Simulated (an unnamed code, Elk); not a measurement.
## Accuracy in the optics of CdCl2 (model structure)

Aim: to see which settings the spectrum of CdCl2 (model structure) depends on. The structure is a model built here, which may or may not match a known phase. The cell is first relaxed with the unnamed code.

Program: Elk 11.2.3 (patched build). Level of theory: DFT, PBE, all-electron APW+lo, Dirac cores, scalar-relativistic bands, independent-particle optical response without local fields. Results are calculated unless marked as measured.

## (1) The starting structure

The cell holds 3 atoms: 1 Cd and 2 Cl. Cell: a = 3.925 Å, b = 3.925 Å, c = 29.459 Å, α = 90.0°, β = 90.0°, γ = 90.0°. All Zn replaced by Cd in a single layer of ZnCl2. Vacuum lies along c. The height across the vacuum is the one that the program set for its solve, not the one typed.

## (2) Relaxation

Spectra hang on bond lengths, so the cell is first brought to its minimum.

This step: DFT, PBE, plane-wave PAW, default files, scalar-relativistic, relaxation (unnamed code).

The input, input.yaml:

```yaml
crystal:
  lattice:
    - [3.92472393, 0.0, 0.0]
    - [0.0, 3.92472393, 0.0]
    - [0.0, 0.0, 18.6675]
  atoms:
    - { symbol: Cd, position: [0.0, 0.0, 0.5] }
    - { symbol: Cl, position: [0.5, 0.0, 0.57578716] }
    - { symbol: Cl, position: [0.0, 0.5, 0.42421284] }
  periodic: [true, true, false]
kpoints:
  mp_grid: { grid: [6, 6, 1] }
scf:
  occupations: { method: fermi_dirac, width: 0.05 }
hamiltonian:
  xc: pbe
output:
  forces: true
  stress: true
relax:
  f_tol: 0.02
  max_steps: 50
  cell: {}
```

Command:

```
dft run input.yaml --threads 4 --pin off --max-ram 8192MiB --backend cpu --events-out ev --progress --plain --runs-dir out
```

Numbers of over 12 decimals in the logs are rounded to 6 here.

The log of the run:

```text
[...]
--- Relaxed structure (6 steps of the walk, 6 accepted, 1 SCFs on fresh bases) ---
  F+E_penalty+E_count = -10416.62395107 eV   max|allowed force component| = 8.622e-4 eV/Å   (the final SCF, on the basis selected at the relaxed cell)
  cell:  # Å, volume = 489.1405 Å³
    - [4.074812, 0, 0]
    - [0, 4.074812, 0.0]
    - [0, 0.0, 29.4590272372]
  atoms:
    - { symbol: Cd, position: [0, 0, 0.316838] }
    - { symbol: Cl, position: [0.5, 0, 0.366519] }
    - { symbol: Cl, position: [0, 0.5, 0.267157] }
[key lines of the parts left out:]
SCF converged after 6 iterations
Free energy (F): -10416.623951 eV
Fermi energy:    -6.083453 eV
P = ½ c Tr σ = 0.0045 N/m
```

Run time: 11 s. Hardware: 4 threads of Arm Neoverse V2, shared host; peak memory 0.66 GiB.

With the open boundary the program solves in a cell lengthened to 29.5 Å along the normal; volumes below are of that cell.

Step by step:

```
step  energy less that of the first step (eV)  largest force component (eV/Å)  volume (Å³)
   1                                   0.0000                          0.8315       453.77
   2                                  -0.1132                          0.0461       462.77
   3                                  -0.1183                          0.0110       468.81
   4                                  -0.1241                          0.0499       483.61
   5                                  -0.1249                          0.0261       488.45
   6                                  -0.1250                          0.0009       489.14
  7*                                  -0.1258                          0.0009       489.14
```

Relaxation steps marked * repeat the geometry before them on a plane-wave basis chosen anew for their cell, so energy and pressure can jump there.

The run keeps the 8 symmetry operations that it works with, so distortions that break them were not tested.

```
cell as run  before  after  change
      a (Å)   3.925  4.075  +3.8 %
      b (Å)   3.925  4.075  +3.8 %
```

The atoms that moved most (Å, along periodic axes as changes of fractional coordinates times the final cell, across vacuum about the mean position):

```
atom     dx     dy      dz  length
 Cl3  0.000  0.000  -0.049   0.049
 Cl2  0.000  0.000   0.049   0.049
```

Final coordinates:

```xyz
3
Lattice="4.0748 0.0000 0.0000 0.0000 4.0748 0.0000 0.0000 0.0000 29.4590" Properties=species:S:1:pos:R:3
Cd    0.0000    0.0000    9.3338
Cl    2.0374    0.0000   10.7973
Cl    0.0000    2.0374    7.8702
```

The relaxation ends with a largest force component of 8.6e-4 eV/Å.

## (3) Ground state

First the ground state: is it a metal or has it a gap?

This step: DFT, PBE, all-electron APW+lo, Dirac cores, scalar-relativistic bands, ground state (Elk 11.2.3 (patched build)).

The cell differs from the one that the last finished run ended in (c 29.459 → 18.668 Å).

The input, elk.in:

```
tasks
  0
  120

xctype
  20

nempty
  30

lorbcnd
  .true.

rgkmax
  7.0

swidth
  0.0018375

maxscl
  100

epsengy
  1e-05

sppath
  './'

avec
  7.700279085614 0.000000000000 0.000000000000
  0.000000000000 7.700279085614 0.000000000000
  0.000000000000 0.000000000000 35.276462431452

atoms
  2
  'Cd.in'
  1
  1.000000000000 0.000000000000 0.500000000000   0.000 0.000 0.000
  'Cl.in'
  2
  0.500000000000 1.000000000000 0.578401345700   0.000 0.000 0.000
  1.000000000000 0.500000000000 0.421598654300   0.000 0.000 0.000

ngridk
  14 14 1
```

Command:

```
OMP_NUM_THREADS=4 elk
```

The log of the run:

```text
┌─────────────────────────┐
│ Elk code version 11.2.3 │
└─────────────────────────┘

All units are atomic (Hartree, Bohr, etc.)

┌─────────────────────────────────────────────────┐
│ Ground-state run starting from atomic densities │
└─────────────────────────────────────────────────┘

Lattice vectors :
   7.700279086       0.000000000       0.000000000
   0.000000000       7.700279086       0.000000000
   0.000000000       0.000000000       35.27646243

Reciprocal lattice vectors :
  0.8159685172       0.000000000       0.000000000
[...]
species : 2 (Cl)
   atom 1                    :    15.50116895     (  0.2206816267E-04)
   atom 2                    :    15.50116895     (  0.2206816267E-04)
 total in muffin-tins        :    77.44243363
 total calculated charge     :    81.99929818
 total charge                :    82.00000000
 error                       :   0.7018199935E-03

┌──────────────────────────────┐
│ Self-consistent loop stopped │
└──────────────────────────────┘

Warning : core states of species 1 leak from the muffin-tin :   0.3342054959E-03

Warning : the occupied levels lie far from the species files' linearisation energy :   0.4927465605

Wrote STATE.OUT
[key lines of the parts left out:]
total energy                :     -6519.1293360577
```

Numbers from this step:

- total energy: -6519 Ha
- Fermi energy: -4.848 eV
- DOS at the Fermi level: 2.00e-9 states/eV/cell
- gap on the k-mesh: 3.651 eV
- direct gap on the mesh: 3.651 eV

There is a gap, 3.65 eV on this mesh (points off the mesh can give less), so no carriers' term is needed.

## (4) Independent particles

With the density converged, the vertical transitions are summed over the zone.

This step: DFT, PBE, all-electron APW+lo, Dirac cores, scalar-relativistic bands, independent-particle optical response without local fields (Elk 11.2.3 (patched build)).

Changes to elk.in since step 3:

```diff
@@ -1,4 +1,7 @@
 tasks
-  0
-  120
+  121
+
+optcomp
+  1 1
+  3 3
 
@@ -17,9 +20,7 @@
 swidth
-  0.0018375
+  0.0055124
 
-maxscl
-  100
-
-epsengy
-  1e-05
+wplot
+  400 100 0
+  0.0 0.55124
```

Command:

```
OMP_NUM_THREADS=4 elk
```

The log of the run:

```text
┌─────────────────────────────────┐
│ Elk code version 11.2.3 started │
└─────────────────────────────────┘

Info(readinput): the functional depends on the density's gradient
 muffin-tin radial points multiplied by    2.00000
 (not where nrmtscf is given)

┌────────────────────┐
│ Current task : 121 │
└────────────────────┘
Info(checkmt): changed muffin-tin radius of species 1 (Cd) from   2.6000 to   2.5407
Info(checkmt): changed muffin-tin radius of species 2 (Cl) from   2.2000 to   2.1498

Info(findsymcrys): atomic basis shift (lattice) :
   0.000000000       0.000000000      0.5000000000
See GEOMETRY.OUT for new atomic positions

Info(dielectric):
 dielectric tensor written to EPSILON_ij.OUT
 optical conductivity written to SIGMA_ij.OUT
 for components
  i = 1, j = 1
  i = 3, j = 3

┌──────────────────┐
│ Elk code stopped │
└──────────────────┘
```

Numbers from this step:

- static polarisability along x: 0.9963 Å
- strongest absorbance peak: 10.24 eV
- peak absorbance: 10.25 %

The absorbance of the free sheet, E ∥ x has structure finer than the step of the table below, so its rows give means over 0.5 eV, whole bins alone (the curve runs from 0 to 15.0 eV). Peaks (eV: height): 5.44: 4.55, 8.14: 8.96, 10.24: 10.3.

Values under the direct gap are tails of Lorentzian lines. Table of absorbance of the free sheet, E ∥ x by photon energy; means over each step:

```
photon energy (eV)  absorbance of the free sheet, E ∥ x (%)
               0.5                                  0.00105
               1.0                                  0.00416
               1.5                                   0.0102
               2.0                                   0.0210
               2.5                                   0.0420
               3.0                                   0.0952
               3.5                                    0.445
               4.0                                     1.26
               4.5                                     1.73
               5.0                                     2.88
               5.5                                     4.11
               6.0                                     3.01
               6.5                                     2.90
               7.0                                     3.49
               7.5                                     4.68
               8.0                                     7.96
               8.5                                     7.43
               9.0                                     7.21
               9.5                                     6.89
              10.0                                     9.06
              10.5                                     10.0
              11.0                                     9.06
              11.5                                     6.55
              12.0                                     5.81
              12.5                                     6.25
              13.0                                     5.46
              13.5                                     4.99
              14.0                                     4.47
              14.5                                     4.14
```

## (5) RPA with local fields

The induced potential is part of this response.

This step: DFT, PBE, all-electron APW+lo, Dirac cores, scalar-relativistic bands, RPA, optical limit (Elk 11.2.3 (patched build)).

Changes to elk.in since step 4:

```diff
@@ -1,3 +1,9 @@
 tasks
-  121
+  320
+
+fxctype
+  1
+
+gmaxrf
+  2.2
```

Command:

```
OMP_NUM_THREADS=4 elk
```

The log of the run:

```text

```

The run was cut off at its time limit.

## (6) Loss at finite momentum

At finite momentum transfer the loss function −Im 1/ε shows plasmons and single-particle transitions.

This step: DFT, PBE, all-electron APW+lo, Dirac cores, scalar-relativistic bands, RPA, finite momentum transfer (Elk 11.2.3 (patched build)).

Changes to elk.in since step 5:

```diff
@@ -9,5 +9,4 @@
 
-optcomp
-  1 1
-  3 3
+vecql
+  0.285714285714 0.000000000000 0.000000000000
 
@@ -30,3 +29,3 @@
   400 100 0
-  0.0 0.55124
+  0.0 1.10248
```

Command:

```
OMP_NUM_THREADS=4 elk
```

The log of the run:

```text

```

The run was cut off at its time limit.

## (7) Outcome

| Item | Value |
| --- | --- |
| static polarisability along x | 0.996 Å |
| strongest absorbance peak | 10.2 eV |
| peak absorbance | 10.3 % |

What this shows: In the base run the highest peak of the absorbance is 10.3 % of normally incident light, at 10.24 eV (E ∥ x, up to 15 eV). Excitons and phonon-assisted transitions are missing, and so are local fields; PBE gaps are as a rule too small, which pulls the onset down and the polarisability up. The sum runs over mesh points, so small or evenly spaced maxima can still be ripples of the mesh. In the base run the cell is 18.7 Å high, and the in-plane polarisability is (ε − 1) times that height over 4π; a run in another cell uses its own height. Besides steps told in other documents, this task had 3 steps that ran out of time; those not told in a step above aren't shown.

[Machine, clock and banner lines and Python warnings are left out of the logs.]

[Logs are printed without paths, hosts, clocks, repeated set-up lines and the standing remarks that a program may print on its own settings, such as how far it seeks lower states.]

[Hosts, paths, dates, database ids (printed as entryN), source tags and the programs' standing remarks are cut or masked in the printed files.]
